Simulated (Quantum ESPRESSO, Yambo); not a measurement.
# Excitons of AlAs (F-43m): kernels and approximations, part 2 of 3

Wanted: excitons and ε₂ of AlAs (F-43m), with cost.

Quantum ESPRESSO 7.5 and Yambo 5.3.0; PBE and many-body steps on it, plane waves. Known limits of the many-body steps: not at the basis limit; no spin-orbit coupling; coarse k mesh; bindings not settled in the k mesh.

So far. Step 4 (Screening and self-energy, 4×4×4 mesh, 202 bands …): The gap on the mesh goes from 1.44 eV to 2.03 eV, a correction of +0.59 eV. Step 5 (Excitons): The lowest state lies at 2.665 eV, 0.177 eV under the direct gap.

## Step 6: Levels from G0W0

This step: Bethe-Salpeter equation on PBE with G0W0 levels, plane waves, norm-conserving pseudopotentials.

bse4.in reads:

```
optics
bss
bse
em1s
dipoles
rim_cut
RandQpts= 1000000
RandGvec= 1 RL
Chimod= "HARTREE"
BSKmod= "SEX"
BSEmod= "resonant"
BSSmod= "d"
BSENGexx= 30 Ry
BSENGBlk= 6 Ry
% BSEQptR
 1 | 1 |
%
% BSEBands
 11 | 17 |
%
% BEnRange
 0 | 6 | eV
%
% BDmRange
 0.1 | 0.1 | eV
%
BEnSteps= 121
% BLongDir
 1 | 0 | 0 |
%
% BndsRnXs
 1 | 100 |
%
NGsBlkXs= 6 Ry
% LongDrXs
 1 | 1 | 1 |
%
KfnQPdb= "E < ./gw1/ndb.QP"
WRbsWF
```

Launch:

```
$ OMP_NUM_THREADS=1 mpirun -n 4 yambo -F bse4.in -J bse4,bse3_W -C bse4 > bse4.log
```

Output:

```text
 Yambo, version 5.3.0

 [02] CORE Variables Setup
 =========================

  [... cell, symmetries and grids as in the set-up ...]

  [02.05] Energies & Occupations
  ==============================

  [X] === General ===
  [X] Electronic Temperature                        :  0.000000  0.000000 [eV K]
  [X] Bosonic    Temperature                        :  0.000000  0.000000 [eV K]
  [X] Finite Temperature mode                       : no
  [X] El. density                                   :  0.57332E+24 [cm-3]
  [X] Fermi Level                                   :  6.999082 [eV]

  [X] === Gaps and Widths ===
  [X] Conduction Band Min                           :  1.438227 [eV]
  [X] Valence Band Max                              :  0.000000 [eV]
  [X] Filled Bands                                  :  13
  [X] Empty Bands                                   :   14  202
  [X] Direct Gap                                    :  2.050208 [eV]
  [X] Direct Gap localized at k                     :  1
  [X] Indirect Gap                                  :  1.438227 [eV]
  [X] Indirect Gap between kpts                     :   1   7
  [X] Last valence band width                       :  2.822586 [eV]
  [X] 1st conduction band width                     :  2.893526 [eV]

 [03] Transferred momenta grid and indexing
 ==========================================

 IBZ Q-points                                      :   8
 BZ  Q-points                                      :   64

 K/Q-points units:
 rlu = crystal or reduced units; cc = cartesian coordinates; iku = interal k-units

 Q [1]          [rlu]:  0.000000  0.000000  0.000000
 Q [2]          [rlu]:  0.81056E-17  0.81056E-17  0.25000
 Q [3]          [rlu]: -0.16211E-16 -0.16211E-16 -0.50000
[...]
[K+QP] === Gaps and Widths ===
  [K+QP] Conduction Band Min                        :  2.033159 [eV]
  [K+QP] Valence Band Max                           : -0.535467E-5 [eV]
  [K+QP] Filled Bands                               :  13
  [K+QP] Empty Bands                                :   14  202
  [K+QP] Direct Gap                                 :  2.841898 [eV]
  [K+QP] Direct Gap localized at k                  :  1
  [K+QP] Indirect Gap                               :  2.033164 [eV]
  [K+QP] Indirect Gap between kpts                  :   1   7
  [K+QP] Last valence band width                    :  2.989409 [eV]
  [K+QP] 1st conduction band width                  :  3.002854 [eV]

  [coarse-grid] Minimum Bare Gap        [ev]:  1.438227
  [coarse-grid] Minimum Gap Correction  [ev]:  0.594937

  Eqp @ K [1]
  -183.9872 -127.3700 -127.3700 -127.3700  -34.3868  -34.3868  -34.3868  -34.3762
   -34.3762     -11.8696    -0.299075E-4   0.00000    -0.535467E-5   2.84189      5.03271      5.03285
    5.03272   9.62763   9.78496   9.78496  12.19540  12.19540  12.19540  15.66070
[...]
Eqp @ K [2]
[...]
Eqp @ K [3]
[...]
Eqp @ K [4]
[...]
Eqp @ K [5]
[...]
[... 2 further k-points ...]
  Eqp @ K [8]
[...]
6.78270  11.31970  13.08969  13.31335  14.72212  17.01388  17.77125  18.52579
   18.92602  19.75858  20.79103  20.95895  22.29550  23.80162  25.01676  27.22409

 [06] Dipoles
 ============

  [06.01] Setup: observables and procedures
  =========================================

  [WARNING] [r,Vnl^pseudo] included in position and velocity dipoles.

  [WARNING] In case H contains other non local terms, these are neglected

 [07] Static Dielectric Matrix
 =============================

    [08.01.05.02] Main kernel loop
    ==============================

    [08.01.05.03] Wave-Function Phases
    ==================================

    [BSE] WF phases found       :  50.66964 [o/o]

   [08.01.06] BSE solver(s) @q1
   ============================

   [08.01.07] Diago Solver @q1
   ===========================

 [11] Game Over & Game summary
```

Numbers from this step:

| Item | Value |
| --- | --- |
| transitions in the window | 768 |
| direct gap of the transition levels | 2.842 eV |
| lowest state | 2.665 eV |
| first strong exciton (over a fiftieth of the strongest listed) | 2.665 eV |
| binding of the lowest state below the direct gap | 0.1772 eV |
| Coulomb term of one mesh cell | 0.2006 eV |

The binding is 0.88 times the screened Coulomb term of one mesh cell (0.20 eV), so it is not shown settled.

The lowest state lies at 2.665 eV, 0.177 eV under the direct gap.

## Step 7: Triplet (no exchange term)

This step: Bethe-Salpeter equation on PBE with a scissors shift, plane waves, norm-conserving pseudopotentials.

bse5.in, as its differences from bse4.in of step 6:

```diff
@@ -12,3 +12,3 @@
 BSSmod= "d"
-BSENGexx= 30 Ry
+BSENGexx= 1 RL
 BSENGBlk= 6 Ry
@@ -37,3 +37,5 @@
 %
-KfnQPdb= "E < ./gw1/ndb.QP"
+% KfnQP_E
+ 0.792 | 1.0 | 1.0 |
+%
 WRbsWF
```

Launch:

```
$ OMP_NUM_THREADS=1 mpirun -n 4 yambo -F bse5.in -J bse5,bse3_W -C bse5 > bse5.log
```

Output:

```text
 Yambo, version 5.3.0

 [02] CORE Variables Setup
 =========================

  [... cell, symmetries and grids as in the set-up ...]

  [02.05] Energies & Occupations
  ==============================

  [X] === General ===
  [X] Electronic Temperature                        :  0.000000  0.000000 [eV K]
  [X] Bosonic    Temperature                        :  0.000000  0.000000 [eV K]
  [X] Finite Temperature mode                       : no
  [X] El. density                                   :  0.57332E+24 [cm-3]
  [X] Fermi Level                                   :  6.999082 [eV]

  [X] === Gaps and Widths ===
  [X] Conduction Band Min                           :  1.438227 [eV]
  [X] Valence Band Max                              :  0.000000 [eV]
  [X] Filled Bands                                  :  13
  [X] Empty Bands                                   :   14  202
  [X] Direct Gap                                    :  2.050208 [eV]
  [X] Direct Gap localized at k                     :  1
  [X] Indirect Gap                                  :  1.438227 [eV]
  [X] Indirect Gap between kpts                     :   1   7
  [X] Last valence band width                       :  2.822586 [eV]
  [X] 1st conduction band width                     :  2.893526 [eV]

 [03] Transferred momenta grid and indexing
 ==========================================

 IBZ Q-points                                      :   8
 BZ  Q-points                                      :   64

 K/Q-points units:
 rlu = crystal or reduced units; cc = cartesian coordinates; iku = interal k-units

 Q [1]          [rlu]:  0.000000  0.000000  0.000000
 Q [2]          [rlu]:  0.81056E-17  0.81056E-17  0.25000
 Q [3]          [rlu]: -0.16211E-16 -0.16211E-16 -0.50000
[...]
[K+QP] === Gaps and Widths ===
  [K+QP] Conduction Band Min                        :  2.230227 [eV]
  [K+QP] Valence Band Max                           :  0.000000 [eV]
  [K+QP] Filled Bands                               :  13
  [K+QP] Empty Bands                                :   14  202
  [K+QP] Direct Gap                                 :  2.842208 [eV]
  [K+QP] Direct Gap localized at k                  :  1
  [K+QP] Indirect Gap                               :  2.230227 [eV]
  [K+QP] Indirect Gap between kpts                  :   1   7
  [K+QP] Last valence band width                    :  2.822586 [eV]
  [K+QP] 1st conduction band width                  :  2.893526 [eV]

  [coarse-grid] Minimum Bare Gap        [ev]:  1.438227
  [coarse-grid] Minimum Gap Correction  [ev]:  0.792000

  Eqp @ K [1]
  -183.9871 -127.3699 -127.3699 -127.3699  -34.3868  -34.3868  -34.3868  -34.3762
   -34.376      -11.870     -0.13592E-09 -0.95241E-10   0.0000       2.8422       5.0838       5.0838
    5.08383   9.67874   9.83606   9.83606  12.24651  12.24651  12.24651  15.71181
[...]
Eqp @ K [2]
[...]
Eqp @ K [3]
[...]
Eqp @ K [4]
[...]
Eqp @ K [5]
[...]
[... 2 further k-points ...]
  Eqp @ K [8]
[...]
6.86126  11.39827  13.16826  13.39192  14.80069  17.09245  17.84982  18.60436
   19.00458  19.83715  20.86960  21.03752  22.37407  23.88019  25.09532  27.30266

 [06] Dipoles
 ============

  [06.01] Setup: observables and procedures
  =========================================

  [WARNING] [r,Vnl^pseudo] included in position and velocity dipoles.

  [WARNING] In case H contains other non local terms, these are neglected

 [07] Static Dielectric Matrix
 =============================

    [08.01.05.02] Main kernel loop
    ==============================

    [08.01.05.03] Wave-Function Phases
    ==================================

    [BSE] WF phases found       :  50.66964 [o/o]

   [08.01.06] BSE solver(s) @q1
   ============================

   [08.01.07] Diago Solver @q1
   ===========================

 [11] Game Over & Game summary
```

The lowest triplet lies at 2.636 eV; without spin-orbit coupling triplets are dark, so no spectrum is read.

## Step 8: Beyond Tamm-Dancoff

bse6.in, as its differences from bse5.in of step 7:

```diff
@@ -10,5 +10,5 @@
 BSKmod= "SEX"
-BSEmod= "resonant"
+BSEmod= "coupling"
 BSSmod= "d"
-BSENGexx= 1 RL
+BSENGexx= 30 Ry
 BSENGBlk= 6 Ry
```

Launch:

```
$ OMP_NUM_THREADS=1 mpirun -n 4 yambo -F bse6.in -J bse6,bse3_W -C bse6 > bse6.log
```

Output:

```text
 Yambo, version 5.3.0

 [02] CORE Variables Setup
 =========================

  [... cell, symmetries and grids as in the set-up ...]

  [02.05] Energies & Occupations
  ==============================

  [X] === General ===
  [X] Electronic Temperature                        :  0.000000  0.000000 [eV K]
  [X] Bosonic    Temperature                        :  0.000000  0.000000 [eV K]
  [X] Finite Temperature mode                       : no
  [X] El. density                                   :  0.57332E+24 [cm-3]
[...]
=========================================

  [WARNING] [r,Vnl^pseudo] included in position and velocity dipoles.

  [WARNING] In case H contains other non local terms, these are neglected

 [07] Static Dielectric Matrix
 =============================

    [08.01.05.02] Main kernel loop
    ==============================

    [08.01.05.03] Wave-Function Phases
    ==================================

    [BSE] WF phases found       :  50.66964 [o/o]

   [08.01.06] BSE solver(s) @q1
   ============================

   [08.01.07] Diago Solver @q1
   ===========================

   [WARNING] Parallel non-herm diag not yet implemented. Switching to LK

 [11] Game Over & Game summary
```

This step gave:

```yaml
transitions_in_the_window: 768
direct_gap_of_the_transition_levels: 2.842 eV
lowest_state: 2.664 eV
first_strong_exciton_over_a_fiftieth_of_the_strongest_listed: 2.664 eV
binding_of_the_lowest_state_below_the_direct_gap: 0.1783 eV
coulomb_term_of_one_mesh_cell: 0.2006 eV
```

The binding is 0.89 times the screened Coulomb term of one mesh cell (0.20 eV), so it is not shown settled.

The lowest state lies at 2.664 eV, 0.178 eV under the direct gap.

## Step 9: Finite momentum (q 2)

bse7.in, as its differences from bse6.in of step 8:

```diff
@@ -10,3 +10,3 @@
 BSKmod= "SEX"
-BSEmod= "coupling"
+BSEmod= "resonant"
 BSSmod= "d"
@@ -15,3 +15,3 @@
 % BSEQptR
- 1 | 1 |
+ 2 | 2 |
 %
```

Launch:

```
$ OMP_NUM_THREADS=1 mpirun -n 4 yambo -F bse7.in -J bse7,bse3_W -C bse7 > bse7.log
```

Output:

```text
 Yambo, version 5.3.0

 [02] CORE Variables Setup
 =========================

  [... cell, symmetries and grids as in the set-up ...]

  [02.05] Energies & Occupations
  ==============================

  [X] === General ===
  [X] Electronic Temperature                        :  0.000000  0.000000 [eV K]
  [X] Bosonic    Temperature                        :  0.000000  0.000000 [eV K]
  [X] Finite Temperature mode                       : no
  [X] El. density                                   :  0.57332E+24 [cm-3]
[...]
[06] Dipoles
 ============

  [06.01] Setup: observables and procedures
  =========================================

  [WARNING] [r,Vnl^pseudo] included in position and velocity dipoles.

  [WARNING] In case H contains other non local terms, these are neglected

 [07] Static Dielectric Matrix
 =============================

    [08.01.05.02] Main kernel loop
    ==============================

    [08.01.05.03] Wave-Function Phases
    ==================================

    [BSE] WF phases found       :  50.66964 [o/o]

   [08.01.06] BSE solver(s) @q2
   ============================

   [08.01.07] Diago Solver @q2
   ===========================

 [11] Game Over & Game summary
```

Numbers from this step:

```yaml
transitions_in_the_window: 768
lowest_state: 3.109 eV
first_strong_exciton_over_a_fiftieth_of_the_strongest_listed: 3.252 eV
```

The lowest state lies at 3.109 eV.

The ε₂ has structure finer than the step of the table below, so its rows give means over 0.2 eV, whole bins alone (the curve runs from 0 to 6 eV). Peaks (eV: height): BSE 4.10: 3.86, 5.45: 15.9; no electron-hole interaction 4.25: 1.98, 5.00: 2.32, 5.80: 6.44.

Longitudinal response along q; broadening 0.1 eV; transition window only; momentum transfer q number 2. Limits: finite bands, cutoff and mesh; no spin-orbit coupling; coarse k mesh; exciton not shown settled in the k mesh. ε₂ against photon energy; means over each step:

```tsv
photon energy (eV)	BSE	no electron-hole interaction
0.2	0.0341	0.0280
0.4	0.0366	0.0298
0.6	0.0395	0.0319
0.8	0.0427	0.0342
1.0	0.0464	0.0367
1.2	0.0506	0.0396
1.4	0.0555	0.0428
1.6	0.0613	0.0465
1.8	0.0681	0.0508
2.0	0.0764	0.0558
2.2	0.0866	0.0617
2.4	0.0995	0.0689
2.6	0.117	0.0777
2.8	0.141	0.0892
3.0	0.179	0.105
3.2	0.260	0.131
3.4	0.413	0.183
3.6	1.17	0.271
3.8	1.38	0.695
4.0	2.58	0.718
4.2	2.36	1.50
4.4	2.02	1.06
4.6	3.69	1.18
4.8	3.60	1.91
5.0	2.58	2.14
5.2	3.84	1.33
5.4	12.6	1.83
5.6	9.93	4.99
5.8	8.69	6.07
```

## Step 10: Finite momentum (q 3)

bse8.in, as its differences from bse7.in of step 9:

```diff
@@ -15,3 +15,3 @@
 % BSEQptR
- 2 | 2 |
+ 3 | 3 |
 %
```

Launch:

```
$ OMP_NUM_THREADS=1 mpirun -n 4 yambo -F bse8.in -J bse8,bse3_W -C bse8 > bse8.log
```

Output:

```text
 Yambo, version 5.3.0

 [02] CORE Variables Setup
 =========================

  [... cell, symmetries and grids as in the set-up ...]

  [02.05] Energies & Occupations
  ==============================

  [X] === General ===
  [X] Electronic Temperature                        :  0.000000  0.000000 [eV K]
  [X] Bosonic    Temperature                        :  0.000000  0.000000 [eV K]
  [X] Finite Temperature mode                       : no
  [X] El. density                                   :  0.57332E+24 [cm-3]
[...]
[06] Dipoles
 ============

  [06.01] Setup: observables and procedures
  =========================================

  [WARNING] [r,Vnl^pseudo] included in position and velocity dipoles.

  [WARNING] In case H contains other non local terms, these are neglected

 [07] Static Dielectric Matrix
 =============================

    [08.01.05.02] Main kernel loop
    ==============================

    [08.01.05.03] Wave-Function Phases
    ==================================

    [BSE] WF phases found       :  50.66964 [o/o]

   [08.01.06] BSE solver(s) @q3
   ============================

   [08.01.07] Diago Solver @q3
   ===========================

 [11] Game Over & Game summary
```

Numbers from this step:

| Property | Result |
| --- | --- |
| transitions in the window | 768 |
| lowest state | 2.748 eV |
| first strong exciton (over a fiftieth of the strongest listed) | 2.779 eV |

The lowest state lies at 2.748 eV.

## Step 11: RPA with local fields (no direct term)

bse9.in reads:

```
optics
bss
bse
em1s
dipoles
rim_cut
RandQpts= 1000000
RandGvec= 1 RL
Chimod= "HARTREE"
BSKmod= "HARTREE"
BSEmod= "resonant"
BSSmod= "h"
BSENGexx= 30 Ry
BSENGBlk= 6 Ry
% BSEQptR
 1 | 1 |
%
% BSEBands
 11 | 17 |
%
% BEnRange
 0 | 8 | eV
%
% BDmRange
 0.1 | 0.1 | eV
%
BEnSteps= 161
% BLongDir
 1 | 0 | 0 |
%
% BndsRnXs
 1 | 100 |
%
NGsBlkXs= 6 Ry
% LongDrXs
 1 | 1 | 1 |
%
% KfnQP_E
 0.792 | 1.0 | 1.0 |
%
BSHayTrs= -0.02
```

Launch:

```
$ OMP_NUM_THREADS=1 mpirun -n 4 yambo -F bse9.in -J bse9,bse3_W -C bse9 > bse9.log
```

Output:

```text
 Yambo, version 5.3.0

 [02] CORE Variables Setup
 =========================

  [... cell, symmetries and grids as in the set-up ...]

  [02.05] Energies & Occupations
  ==============================

  [X] === General ===
  [X] Electronic Temperature                        :  0.000000  0.000000 [eV K]
  [X] Bosonic    Temperature                        :  0.000000  0.000000 [eV K]
  [X] Finite Temperature mode                       : no
  [X] El. density                                   :  0.57332E+24 [cm-3]
[...]
===========================

  [08.02] BSE solver(s) @q1
  =========================

  [08.03] Haydock Solver in the optics basis @q1 using the hermitian scheme
  =========================================================================

  Accuracy (requested)      : -0.020000 [o/o]

  [WARNING] [EPS_extend] Possible inaccuracy in the EPS prolungation

  [WARNING] [EPS_extend] Possible inaccuracy in the EPS prolungation

  [WARNING] [EPS_extend] Possible inaccuracy in the EPS prolungation

  [WARNING] [EPS_extend] Possible inaccuracy in the EPS prolungation

  [WARNING] [EPS_extend] Possible inaccuracy in the EPS prolungation
  Iterations                :   52

 [11] Game Over & Game summary
```

This step gave:

```
transitions in the window           : 768
direct gap of the transition levels : 2.842 eV
```

(Part 2 of 3 ends here.)

[Paths, hosts, dates, memory and timing lines, banners, echoed tables and standing remarks are left out of the program output.]

[Logs are printed without paths, hosts, clocks, repeated set-up lines and the standing remarks that a program may print on its own settings, such as how far it seeks lower states.]

[Runs of the session that timed out or met a known fault of the program may be left out.]

[Hosts, paths, dates, database ids (printed as entryN), source tags and the programs' standing remarks are cut or masked in the printed files.]
